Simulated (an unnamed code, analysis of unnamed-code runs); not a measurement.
# Charge state 0 of V_O in YPO4 (I4_1/amd), part 2 of 2

Wanted: the geometry of V_O at charge 0 in YPO4 (I4_1/amd), and the states that it brings. We take a cell of 96 host atoms with 1 O taken out.

unnamed code; plane-wave PAW DFT, LDA; relaxation and single points of a defect supercell.

So far: Starting point; Relaxation, LDA.

**3. Levels and charges at this geometry**

Level of this step: plane-wave PAW DFT, LDA; single point of a neutral defect supercell on the structure relaxed with LDA (unnamed code).

This run also reports how far each state near the gap is spread.

Input file q0.point/input.yaml:

```yaml
crystal:
  checkpoint: "../q0.relax_smeared.run"
  host: checkpoint
basis:
  ecutwfc: 420
  xc_grid: 2
hamiltonian:
  xc: lda
kpoints:
  mp_grid: { grid: [1, 1, 1] }
scf:
  occupations: { method: fermi_dirac, width: 0.01 }
  max_iter: 100
output:
  forces: true
  eigenvalues: true
  charged_corrections:
    epsilon: [3.21, 3.21, 3.63]
    static_epsilon: [8.66, 8.66, 9.87]
    defect_position: [0.54446, 0.382574, 0.338114]
  eigenstates: { localisation: true }
  populations: true
  band_densities: [{ bands: [v1, v1] }, { bands: [c1, c1] }]
  write_density: true
  write_potential: true
  volumetric_format: npy
checkpoint:
  write: "../q0.point.run"
  compress: false
  write_wavefunctions: false
  write_every: 100000
```

Started as:

```
> dft run input.yaml --threads 4 --pin off --max-ram 7536MiB --backend cpu --events-out ev --progress --plain --runs-dir out
```

Numbers of over 12 decimals in the logs are rounded to 6 here.

The program printed:

```text
[...]
Warning: the atoms were moved onto the symmetric positions of the space group found under crystal.symmetry.tolerance 1.0e-5 (fractional; [...]
crystal.checkpoint: the structure is that of <dir>, a `relax` run, at its step 7: its result, under lda at a charge of 0 e; 95 atoms read, 0 with a starting moment; no density is read with it (checkpoint.read); crystal.structure_sha256 for this input is
[...]
Crystal: 95 atoms, lattice volume = 1106.502 Å³
Basis set: ecut = 420 eV, 21583 PW (Γ), exchange–correlation on 160×160×160 points (8 copies of the dense FFT grid, shifted against one another)
Bands: 412, of which v1, the nominal top of the filled ones, is band 317 counted from 1 (316 counted from 0)
Symmetry: 2 space group operations
[...]
k-points: 1
[...]
SCF iter   1: F=—  HF=-106665.203856 eV  |F-HF|=—  |Δ(HF+E_count)|=         —  Δρ=1.53e-2  dr2=2.23e0  ethr=1.77e-3  ⟨swp⟩=7.0  Hψ=2034  notcnv=0  defer=22
[...]
SCF iter   9: F=-106664.580119 eV  HF=-106664.580119 eV  |F-HF|=3.93e-10  |Δ(HF+E_count)|=   1.04e-7  Δρ=1.13e-6  dr2=1.25e-8  ethr=1.58e-11  ⟨swp⟩=24.0  Hψ=4578  notcnv=0
SCF 1 converged in 9 iterations: F = -106664.580119 eV  dr2 = 1.25e-8
[...]
SCF converged after 9 iterations
Free energy (F): -106664.580119 eV
[...]
Internal energy: -106664.580119 eV  (E = F + TS)
E sigma→0 (E₀):  -106664.580119 eV
Fermi energy:    10.271868 eV
[...]
--- Forces (eV/Å), atoms counted from 1 ---
  atom   1  Y      0.00026261    -0.00062836    -0.00026368
  atom   2  Y     -0.00162884     0.00000000    -0.00162177
  [... 5 atoms left out ...]
  atom   8  O      0.00032042     0.00124342    -0.00053523
  atom   9  O     -0.00062548     0.00000000    -0.00134666
  [... 41 atoms left out ...]
  atom  51  P      0.00296829     0.00000000     0.00337440
  [... 2 atoms left out ...]
  atom  54  O      0.00007452     0.00000000    -0.00081715
  [... 2 atoms left out ...]
  atom  57  O     -0.00065781     0.00099724    -0.00032827
  atom  58  O     -0.00065781    -0.00099724    -0.00032827
  [... 17 atoms left out ...]
  atom  76  O      0.00000591     0.00007325     0.00051292
  [... 7 atoms left out ...]
  atom  84  Y     -0.00244214     0.00000000     0.00014647
  [... 6 atoms left out ...]
  atom  91  O      0.00000591    -0.00007325     0.00051292
  [... 4 atoms left out ...]
  max |Σ_I F_I| component: 3.92e-5 eV/Å
--- Band table (eV) ---
[...]
--- Löwdin populations: 95 sites ---
  site symbol       q [e]
     0      Y      9.8631
     1      Y      9.9314
  [... 5 atoms left out ...]
     7      O      6.7115
     8      O      6.7109
  [... 41 atoms left out ...]
    50      P      3.5906
  [... 2 atoms left out ...]
    53      O      6.6862
  [... 2 atoms left out ...]
    56      O      6.6944
    57      O      6.6944
  [... 17 atoms left out ...]
    75      O      6.7093
  [... 7 atoms left out ...]
    83      Y      9.8925
  [... 6 atoms left out ...]
    90      O      6.7093
  [... 4 atoms left out ...]
  spilling = 0.011050 (of n_electrons = 634.000000)
--- Band densities, each state counted as filled ---
  window                                       electrons  max residual (eV)  cut levels
  bands: [v1, v1]                               2.000000             3.5e-9           0
  bands: [c1, c1]                               2.000000             2.1e-4           0
```

Elapsed: 29 s, on 4 threads of Intel Xeon Platinum 8259CL at 2.50GHz (Skylake/Cascade Lake), shared host; peak memory 1.7 GiB.

From eigenstates.tsv, first k-point; energies on the run's zero. The participation number counts the atoms that a state is spread over, of 95; bands count from 0.

| spin | band | energy (eV) | occupation | participation | largest share on | share |
| --- | --- | --- | --- | --- | --- | --- |
| both | 311 | 6.569 | 2.00 | 34.3 | O68 | 0.05 |
| both | 312 | 6.606 | 2.00 | 40.9 | O47 | 0.04 |
| both | 313 | 6.625 | 2.00 | 37.4 | O33 | 0.04 |
| both | 314 | 6.705 | 2.00 | 41.0 | O31 | 0.05 |
| both | 315 | 6.792 | 2.00 | 21.4 | O54 | 0.12 |
| both | 316 | 8.002 | 2.00 | 4.7 | P51 | 0.41 |
| both | 317 | 12.541 | 0.00 | 7.9 | Y84 | 0.32 |
| both | 318 | 12.638 | 0.00 | 9.8 | Y2 | 0.23 |
| both | 319 | 12.843 | 0.00 | 22.5 | Y2 | 0.13 |
| both | 320 | 12.847 | 0.00 | 17.6 | Y14 | 0.13 |
| both | 321 | 12.895 | 0.00 | 20.5 | Y1 | 0.13 |

Under LDA at the zone centre alone, the highest filled state is spread over 5 of 95 atoms, and the lowest empty one, 4.54 eV above it, is spread over 8 of 95 atoms.

Valence electrons by atom (Löwdin), nearest atoms first, with the excess over far atoms of the same element, which can also hold differences between inequivalent host sites (the log counts sites from 0):

| atom | distance from the centre (Å) | electrons | excess |
| --- | --- | --- | --- |
| P51 | 1.36 | 3.591 | 0.742 |
| Y84 | 2.29 | 9.892 | 0.032 |
| O54 | 2.35 | 6.686 | -0.026 |
| Y2 | 2.38 | 9.931 | 0.071 |
| O58 | 2.55 | 6.694 | -0.018 |
| O57 | 2.55 | 6.694 | -0.018 |
| O9 | 2.68 | 6.711 | -0.001 |
| O76 | 2.88 | 6.709 | -0.003 |

Smooth density of the highest filled band in the bc plane at fractional x = 0.544, through the centre, with atoms of Y and O within 0.45 Å of it.

Values in Å⁻³, 13 rows by 16 columns, each cell a mean:
```
0.00 0.00 0.00 0.00 0.00 0.00 0.00 0.00 0.00 0.00 0.00 0.00 0.00 0.00 0.00 0.00
0.00 0.00 0.00 0.00 0.00 0.00 0.00 0.00 0.00 0.00 0.00 0.00 0.00 0.00 0.00 0.00
0.00 0.00 0.00 0.00 0.00 0.00 0.00 0.00 0.00 0.00 0.00 0.00 0.00 0.00 0.00 0.00
0.00 0.00 0.00 0.00 0.00 0.00 0.00 0.00 0.00 0.00 0.00 0.00 0.00 0.00 0.00 0.00
0.00 0.00 0.00 0.00 0.00 0.00 0.00 0.00 0.00 0.00 0.00 0.00 0.00 0.00 0.00 0.00
0.00 0.00 0.00 0.00 0.00 0.00 0.00 0.00 0.00 0.00 0.00 0.00 0.00 0.00 0.00 0.00
0.00 0.00 0.00 0.00 0.00 0.00 0.01 0.00 0.01 0.00 0.00 0.00 0.00 0.00 0.00 0.00
0.00 0.00 0.00 0.00 0.01 0.03 0.04 0.03 0.01 0.00 0.00 0.00 0.00 0.00 0.00 0.00
0.00 0.00 0.00 0.00 0.03 0.15 0.17 0.06 0.01 0.00 0.00 0.00 0.00 0.00 0.00 0.00
0.00 0.00 0.00 0.02 0.03 0.24 0.20 0.03 0.00 0.00 0.00 0.00 0.00 0.00 0.00 0.00
0.00 0.00 0.03 0.28 0.09 0.02 0.02 0.02 0.00 0.00 0.00 0.00 0.00 0.00 0.00 0.00
0.00 0.01 0.09 0.10 0.00 0.00 0.01 0.01 0.00 0.00 0.00 0.00 0.00 0.00 0.00 0.00
0.00 0.00 0.01 0.00 0.00 0.00 0.00 0.00 0.00 0.00 0.00 0.00 0.00 0.00 0.00 0.00
```
Columns run along b (11.3 Å), rows up along c (11.3 Å). Atoms in or near the plane, at fractional coordinates: Y at (0.00, 0.00), O at (0.17, 0.41), O at (0.21, 0.17), Y at (0.00, 0.50), O at (0.17, 0.91), O at (0.38, 0.84), O at (0.21, 0.66), Y at (0.50, 0.00), O at (0.67, 0.41), O at (0.88, 0.34), O at (0.71, 0.16), Y at (0.50, 0.50), O at (0.67, 0.91), O at (0.88, 0.84) and more.

Smooth density of the lowest empty band in the bc plane at fractional x = 0.544, through the centre, with atoms of Y and O within 0.45 Å of it.

Ten steps, logarithmic in the rise over the least value, from '0' (0.00 Å⁻³) to '9' (0.25 Å⁻³), each cell a mean:
```
00000000000000000000000000000011
00000000000000000000000000000000
00000000000000000000000000011000
00000000000122000000000000022100
00000000000132000000000000001100
00000000000000000000000100000000
00000000000001000121002101221000
00000001000000002443113323320000
00000022001000035775201432210000
01100000000000037995100000000000
01100000000134657973321000000000
00110000013467998414321000000000
01210000134568885311100000000000
01110221345555424420001000000000
00111322455431134412310000000000
00001113454311343201200000000000
00001013442134443100000000000000
00011001212565432100000000000000
00111110025665310000000000000000
01112342024431000000000000000000
01211123001102100000000000000000
02210011000001000000000000000000
01100000000000000000000000000001
10000000000000000000000000000012
```
Columns run along b (11.3 Å), rows up along c (11.3 Å). Atoms in or near the plane, at fractional coordinates: Y at (0.00, 0.00), O at (0.17, 0.41), O at (0.21, 0.17), Y at (0.00, 0.50), O at (0.17, 0.91), O at (0.38, 0.84), O at (0.21, 0.66), Y at (0.50, 0.00), O at (0.67, 0.41), O at (0.88, 0.34), O at (0.71, 0.16), Y at (0.50, 0.50), O at (0.67, 0.91), O at (0.88, 0.84) and more.

Valence density in the bc plane at fractional x = 0.544, through the centre, with atoms of Y and O within 0.45 Å of it. It is the smooth field of the valence electrons, not physical close to the nuclei.

Values in e/Å³, 13 rows by 16 columns, each cell a mean:
```
1.2 0.6 1.4 0.6 0.1 0.1 0.2 0.7 1.2 0.6 1.4 0.6 0.1 0.1 0.2 0.7
0.1 0.9 3.2 0.8 0.1 1.3 3.6 0.7 0.1 1.0 3.2 0.8 0.1 1.4 3.6 0.7
0.1 0.2 0.3 0.2 0.3 2.2 3.2 0.4 0.1 0.2 0.3 0.1 0.3 2.2 3.1 0.4
0.0 0.0 0.4 2.0 1.1 0.6 0.4 0.2 0.0 0.0 0.4 2.0 1.1 0.6 0.4 0.2
0.1 0.2 1.8 5.0 1.2 0.4 0.9 0.6 0.2 0.2 1.8 5.0 1.2 0.4 1.0 0.6
1.9 1.1 0.4 0.4 0.1 0.2 0.5 0.7 1.9 1.2 0.4 0.4 0.1 0.2 0.4 0.6
2.7 1.0 0.3 0.2 0.0 0.0 0.1 1.1 2.7 1.1 0.3 0.2 0.0 0.0 0.1 1.1
0.3 0.7 3.3 1.2 0.1 0.0 0.1 0.2 0.3 0.9 3.3 0.9 0.1 0.3 1.0 0.5
0.1 0.5 1.2 0.3 0.1 0.2 0.2 0.1 0.1 0.7 1.4 0.3 0.2 2.6 5.1 0.7
0.0 0.1 0.1 0.4 0.5 0.6 0.4 0.1 0.0 0.1 0.1 0.4 0.5 1.1 0.9 0.1
0.1 0.1 1.2 5.0 1.8 0.5 0.6 0.4 0.1 0.1 1.2 4.8 1.6 0.5 0.6 0.4
0.6 0.5 0.9 1.9 0.4 0.3 0.9 0.6 0.7 0.5 1.1 2.2 0.4 0.3 0.9 0.6
3.1 1.6 0.2 0.1 0.0 0.1 0.2 1.2 3.1 1.4 0.2 0.1 0.0 0.1 0.2 1.0
```
Columns run along b (11.3 Å), rows up along c (11.3 Å). Atoms in or near the plane, at fractional coordinates: Y at (0.00, 0.00), O at (0.17, 0.41), O at (0.21, 0.17), Y at (0.00, 0.50), O at (0.17, 0.91), O at (0.38, 0.84), O at (0.21, 0.66), Y at (0.50, 0.00), O at (0.67, 0.41), O at (0.88, 0.34), O at (0.71, 0.16), Y at (0.50, 0.50), O at (0.67, 0.91), O at (0.88, 0.84) and more.

From the caveats of place-levels on the LDA run of this state at the zone centre alone, each cut to its opening words:

- charge 0: its only k-point is the zone centre, where a defect's energies can be off by tenths of an eV or more

**4. What came out**

```
charge                                                                 : 0
total moment                                                           : none, the run has no spin polarisation
energy gained in the first finished relaxation of this state as set up : 1.65 eV, from the randomly displaced start
largest displacement from the ideal sites                              : 0.18 Å
atoms nearest to the centre                                            : P 1.36, Y 2.29, O 2.35, Y 2.38, O 2.55, O 2.55 Å
highest filled state at the first k-point                              : spread over 5 of 95 atoms
lowest empty state at the first k-point                                : 4.54 eV above it, spread over 8 of 95 atoms
```

In words: At charge 0 the cell relaxes by 1.65 eV from its start (a figure that depends in part on that start) in its first finished relaxation; after the last one (LDA) atoms stand up to 0.18 Å from the ideal sites; at the first k-point the highest filled state is spread over 5 of 95 atoms and the lowest empty one lies 4.54 eV above it. place-levels (LDA) holds charge 0 at 0 μB, and puts (+1/0) at 1.27 eV above the valence top, with a gap of 6.00 eV. The energy fell by 1.651 eV from the randomly displaced start; against the sites as typed, P51 ends farthest off, by 0.18 Å, once the mean shift is taken out. Keep in mind: sampling at the zone centre alone can move energies of charged and open-shell states by tenths of an eV or more in cells of this size; LDA makes the gap too small and tends to spread out bound carriers.

[Logs are printed without paths, hosts, clocks, repeated set-up lines and the standing remarks that a program may print on its own settings, such as how far it seeks lower states.]

[Hosts, paths, dates, database ids (printed as entryN), source tags and the programs' standing remarks are cut or masked in the printed files.]

[A defect's name tells the site on which it was built; relaxed atoms can leave that site.]

[For some hosts the program warned that the k-mesh of the response run may be too coarse for force constants and the static dielectric constant; such warnings are not shown here.]
